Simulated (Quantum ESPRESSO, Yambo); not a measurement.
# A GW chain in Yambo: SnS2 (P-3m1), part 2 of 3

Aim: the G0W0 gap of SnS2 (P-3m1) on PBE with spin-orbit coupling, step by step.

Quantum ESPRESSO 7.5 and Yambo 5.3.0; PBE and many-body steps on it, plane waves. Known limits of the many-body steps: not at the basis limit.

So far. Step 2 (Ground state): The gap is indirect, with the least direct gap 0.51 eV higher. Step 3 (Bands along the symmetry lines): The gap is 1.549 eV, as in the run before at this level.

### Step 4. Empty states on the mesh, 6×6×4 mesh, 176 bands

Level of this step: DFT, PBE with spin-orbit coupling, plane waves, norm-conserving pseudopotentials (Quantum ESPRESSO).

The sums over transitions need many empty states on a uniform mesh; this step solves for them.

Input file pw.in:

```
&control
  calculation = 'nscf'
  prefix = 'x'
  outdir = 'o'
  pseudo_dir = 'pseudo'
/
&system
  ibrav = 0
  nat = 3
  ntyp = 2
  ecutwfc = 84.0
  nbnd = 176
  force_symmorphic = .true.
  noncolin = .true.
  lspinorb = .true.
/
&electrons
  conv_thr = 1e-9
  electron_maxstep = 80
  diago_full_acc = .true.
  diago_thr_init = 5e-6
/
ATOMIC_SPECIES
  Sn 118.71 Sn.upf
  S 32.06 S.upf
CELL_PARAMETERS angstrom
  3.6455998776 0.0000000284 0.0000000000
  -1.8227999634 3.1571820918 0.0000000000
  0.0000000000 0.0000000000 5.8934000000
ATOMIC_POSITIONS crystal
  Sn 0.0000000000 0.0000000000 0.0000000000
  S 0.3333333333 0.6666666667 0.2346534700
  S 0.6666666667 0.3333333333 0.7653465300
K_POINTS automatic
  6 6 4 0 0 0
```

Launch:

```bash
OMP_NUM_THREADS=1 mpirun -n 16 pw.x -nk 4 -in pw.in > pw.out
```

The program printed:

```text
[banner, memory and clock lines left out]
Program PWSCF v.7.5 starts

     Atomic positions and unit cell read from directory:
     o/x.save/

     Message from routine setup:
     using ibrav=0 with symmetry is DISCOURAGED, use correct ibrav instead

     bravais-lattice index     =            0
     lattice parameter (alat)  =       6.8892  a.u.
     unit-cell volume          =     457.7530 (a.u.)^3
     number of atoms/cell      =            3
     number of atomic types    =            2
     number of electrons       =        34.00
     number of Kohn-Sham states=          176
     kinetic-energy cutoff     =      84.0000  Ry
     charge density cutoff     =     336.0000  Ry
     Exchange-correlation= PBE
                           (   1   4   3   4   0   0   0)
     Non magnetic calculation with spin-orbit

     celldm(1)=   6.889185  celldm(2)=   0.000000  celldm(3)=   0.000000
     celldm(4)=   0.000000  celldm(5)=   0.000000  celldm(6)=   0.000000

     crystal axes: (cart. coord. in units of alat)
               a(1) = (   1.000000   0.000000   0.000000 )
               a(2) = (  -0.500000   0.866025   0.000000 )
               a(3) = (   0.000000   0.000000   1.616579 )

     reciprocal axes: (cart. coord. in units 2 pi/alat)
               b(1) = (  1.000000  0.577350 -0.000000 )
               b(2) = ( -0.000000  1.154701  0.000000 )
               b(3) = (  0.000000 -0.000000  0.618590 )
     Pseudo is Norm-conserving + core correction, Zval = 22.0
     Generated using ONCVPSP code by D. R. Hamann
     Using radial grid of 1668 points, 10 beta functions with:
     Pseudo is Norm-conserving + core correction, Zval =  6.0
     Generated using ONCVPSP code by D. R. Hamann
     Using radial grid of 1146 points, 10 beta functions with:
     Sn               22.00   118.71000     Sn( 1.00)
     S                 6.00    32.06000     S ( 1.00)

     12 Sym. Ops., with inversion, found

   Cartesian axes

     site n.     atom                  positions (alat units)
         1        Sn     tau(   1) = (   0.0000000   0.0000000   0.0000000  )
         2        S      tau(   2) = (  -0.0000000   0.5773503   0.3793359  )
         3        S      tau(   3) = (   0.5000000   0.2886751   1.2372431  )

     number of k points=    24
                       cart. coord. in units 2pi/alat
        k(    1) = (   0.0000000   0.0000000   0.0000000), wk =   0.0069444
        k(    2) = (   0.0000000   0.0000000   0.1546476), wk =   0.0138889
        k(    3) = (   0.0000000   0.0000000  -0.3092951), wk =   0.0069444
[...]
[... 12 further rows ...]
        k(   23) = (  -0.0000000   0.3849002  -0.1546476), wk =   0.0416667
        k(   24) = (  -0.1666667   0.4811252  -0.1546476), wk =   0.0833333

     Dense  grid:    47651 G-vectors     FFT dimensions: (  45,  45,  72)

     The potential is recalculated from file :
     o/x.save/charge-density

     Starting wfcs are   42 randomized atomic wfcs +  134 random wfcs

     Band Structure Calculation

     End of band structure calculation

          k = 0.0000 0.0000 0.0000 (  5931 PWs)   bands (ev):

  -121.4103-121.4103 -82.4679 -82.4679 -74.9093 -74.9093 -74.9031 -74.9031
   -14.1426 -14.1426 -14.1196 -14.1196 -13.1345 -13.1345 -13.0885 -13.0885
   -13.0768 -13.0768  -6.6956  -6.6956  -4.4047  -4.4047   2.1497   2.1497
     6.4545   6.4545   6.6231   6.6231   6.8860   6.8860   6.9257   6.9257
[...]
[... 10 further rows ...]
[...]
k = 0.0000 0.0000 0.1546 (  5918 PWs)   bands (ev):

  -121.4103-121.4103 -82.4679 -82.4679 -74.9093 -74.9093 -74.9030 -74.9030
[...]
[... 10 further rows ...]
[...]
k = 0.0000 0.0000-0.3093 (  5936 PWs)   bands (ev):

  -121.4103-121.4103 -82.4679 -82.4679 -74.9093 -74.9093 -74.9031 -74.9031
[...]
[... 10 further rows ...]
    57.3368  57.3368  57.7745  57.7745  57.8026  57.8026  57.8216  57.8216
    57.9488  57.9488  58.6226  58.6226  59.4973  59.4973  59.6227  59.6229

          k =-0.0000 0.1925 0.0000 (  5917 PWs)   bands (ev):

     [... further k-points ...]

     highest occupied, lowest unoccupied level (ev):     7.4964    9.0455

     XML data file, pseudopotentials, collected wavefunctions
```

The job ended after 56 s (16 MPI ranks of Arm Neoverse V2, shared host; peak memory 1.6 GiB).

This step gave:

```yaml
gap: 1.549 eV
k_of_the_valence_top: 0, 0, 0
k_of_the_conduction_bottom: 0, -0.5, 0.25
least_direct_gap: 2.056 eV
k_points_computed: 24
lowest_point_of_the_top_converged_band_above_the_valence_top: 51.5774 eV
```

On this mesh the gap is 1.549 eV.

### Step 5. Conversion and set-up

This step: Yambo 5.3.0; conversion and set-up on PBE with spin-orbit coupling, plane waves, norm-conserving pseudopotentials.

The states are converted to the many-body program's format and the q mesh is built.

Launch:

```bash
(cd o/x.save; p2y > p2y.log; mv SAVE ../..); yambo > setup.log
```

The program printed:

```text
 Yambo, version 5.3.0

 [02] CORE Variables Setup
 =========================

  [02.01] Unit cells
  ==================

  Cell kind             :  HCP
  Atoms in the cell     :  Sn  S
  number of Sn atoms    :  1
  number of S  atoms    :  2

  List of atomic masses
  Mass of Sn    :  118.7100
  Mass of S     :  32.06000

  List of atomic coordinates    : [cc]
  Sn1       :  0.000000  0.000000  0.000000  order 1
  S1       : -0.313360E-7   3.97747      2.61332     order 2
  S2       :  3.444593  1.988737  8.523597  order 3

  Alat factors          :   6.88919   5.96621  11.13691 [a.u.]
  Direct lattice volume :  457.7530 [a.u.]
  Direct lattice vectors:  A[ 1 ]  A[ 2 ]  A[ 3 ]
   A[ 1 ]:   1.00000     0.899536E-8   0.00000     [iru]
    6.88919     0.536682E-7   0.00000     [cc]
   A[ 2 ]: -0.500000  1.000000  0.000000  [iru]
  -3.444593  5.966209  0.000000  [cc]
   A[ 3 ]:  0.000000  0.000000  1.000000  [iru]
    0.00000   0.00000  11.13691  [cc]

  Recip. lattice volume :  0.541887 [a.u.]
  Recip. lattice vectors:  B[ 1 ]  B[ 2 ]  B[ 3 ]
   B[ 1 ]:  1.000000  0.500000  0.000000  [iku]
   0.912036  0.526564 -0.000000  [cc]
   B[ 2 ]: -0.899536E-8   1.00000      0.00000     [iku]
  -0.820410E-8   1.05313      0.00000     [cc]
   B[ 3 ]:  0.000000  0.000000  1.000000  [iku]
   0.000000 -0.000000  0.564177  [cc]

  [02.02] Symmetries
  ==================

  Inversion symmetry    : yes
  Spatial inversion     : yes
  Inversion index       :   7
  K-space Time-reversal : no
  Magnetic symmetries   : no
  Group table correct   : yes
  Symmetries units      :  [cc]

   [S  1]:   1.0000      0.31582E-24   0.0000      0.18567E-15   1.0000       0.0000       0.0000       0.0000       1.0000
   [S  2]:   1.00000     0.155804E-7   0.00000     0.155835E-7  -1.00000      0.00000      0.00000      0.00000     -1.00000
   [S  3]: -0.500000  0.866025  0.000000 -0.866025 -0.500000  0.000000  0.000000  0.000000  1.000000
[...]
[S 11]:  0.500000  0.866025  0.000000  0.866025 -0.500000  0.000000  0.000000  0.000000  1.000000
   [S 12]:  0.500000 -0.866025  0.000000 -0.866025 -0.500000  0.000000  0.000000  0.000000  1.000000

  [02.03] Reciprocal space
  ========================

  nG shells         :  2195
  nG charge         :   47651
  nG WFs            :   7293
  nC WFs            :   6000
  G-vecs. in first 80 shells:  [ Number ]
     1    3    9   11   23   35   37   43   55
    67   73   85   97   99  111  123  135  147
   159  161  185  197  221  233  245  251  263
[...]
941   965   977   989  1001  1013  1015  1039
  ...
  Shell energy in first 80 shells:  [ mHa ]
[...]
9509.23      9611.09      9755.38      10016.4      10185.4      10305.0      10536.3      10633.2      10695.4
    10720.2      10740.0      11172.8      11187.7      11419.0      11645.3      11680.0      11804.5      11849.1
[...]
K [14]         [rlu]:  0.166667  0.166667  0.250000
         WF components:   5949
  [... 9 further k-points ...]
  K [24]         [rlu]: -0.166667  0.500000 -0.250000
         WF components:   5959

  [02.05] Energies & Occupations
  ==============================

  [X] === General ===
  [X] Electronic Temperature                        :  0.000000  0.000000 [eV K]
  [X] Bosonic    Temperature                        :  0.000000  0.000000 [eV K]
  [X] Finite Temperature mode                       : no
  [X] El. density                                   :  0.50124E+24 [cm-3]
  [X] Fermi Level                                   :  7.496435 [eV]

  [X] === Gaps and Widths ===
  [X] Conduction Band Min                           :  1.549087 [eV]
  [X] Valence Band Max                              :  0.000000 [eV]
  [X] Filled Bands                                  :   34
  [X] Empty Bands                                   :   35  176
  [X] Direct Gap                                    :  2.055642 [eV]
  [X] Direct Gap localized at k                     :  1
  [X] Indirect Gap                                  :  1.549087 [eV]
  [X] Indirect Gap between kpts                     :   1  11
  [X] Last valence band width                       :  1.228953 [eV]
  [X] 1st conduction band width                     :  1.798020 [eV]

  E @ K [ 1]:  [eV]
  -128.9068 -128.9068  -89.9643  -89.9643  -82.4057  -82.4057  -82.3995  -82.3995
[...]
occ @ K [ 1]
[...]
E @ K [ 2]:  [eV]
[...]
occ @ K [ 2]
[...]
E @ K [ 3]:  [eV]
[...]
occ @ K [ 3]
[...]
E @ K [ 8]:  [eV]
[...]
occ @ K [ 8]
[...]
E @ K [ 9]:  [eV]
[...]
occ @ K [ 9]
[...]
E @ K [10]:  [eV]
[...]
occ @ K [10]
[...]
E @ K [11]:  [eV]
[...]
occ @ K [11]
[...]
E @ K [12]:  [eV]
[...]
occ @ K [12]
[...]
E @ K [13]:  [eV]
[...]
occ @ K [13]
[...]
E @ K [14]:  [eV]
[...]
occ @ K [14]
[...]
[... 9 further k-points ...]
  E @ K [24]:  [eV]
[...]
occ @ K [24]
[...]
0.000000  0.000000  0.000000  0.000000  0.000000  0.000000  0.000000  0.000000
   0.000000  0.000000  0.000000  0.000000  0.000000  0.000000  0.000000  0.000000

 [03] Transferred momenta grid and indexing
 ==========================================

 IBZ Q-points                                      :  24
 BZ  Q-points                                      :  144

 K/Q-points units:
 rlu = crystal or reduced units; cc = cartesian coordinates; iku = interal k-units

 Q [ 1]         [rlu]:  0.000000  0.000000  0.000000
 Q [ 2]         [rlu]:  0.000000  0.000000  0.250000
 Q [ 3]         [rlu]:  0.000000  0.000000 -0.500000
[...]
Q [ 8]         [rlu]:  0.71465E-16  0.33333      0.25000
 Q [ 9]         [rlu]:  0.71465E-16  0.33333     -0.50000
 Q [10]         [rlu]: -0.10720E-15 -0.50000       0.0000
     [... 12 further rows ...]
 Q [23]         [rlu]:  0.71465E-16  0.33333     -0.25000
 Q [24]         [rlu]: -0.166667  0.500000 -0.250000

  [03.01] X indexes
  =================

   [03.01.01] Sigma indexes
   ========================

 [06] Game Over & Game summary
```

Hardware: 1 MPI rank.

(Part 2 of 3 ends here.)

[Paths, hosts, dates, memory and timing lines, banners, echoed tables and standing remarks are left out of the program output.]

[Logs are printed without paths, hosts, clocks, repeated set-up lines and the standing remarks that a program may print on its own settings, such as how far it seeks lower states.]

[Runs of the session that timed out or met a known fault of the program may be left out.]

[Hosts, paths, dates, database ids (printed as entryN), source tags and the programs' standing remarks are cut or masked in the printed files.]
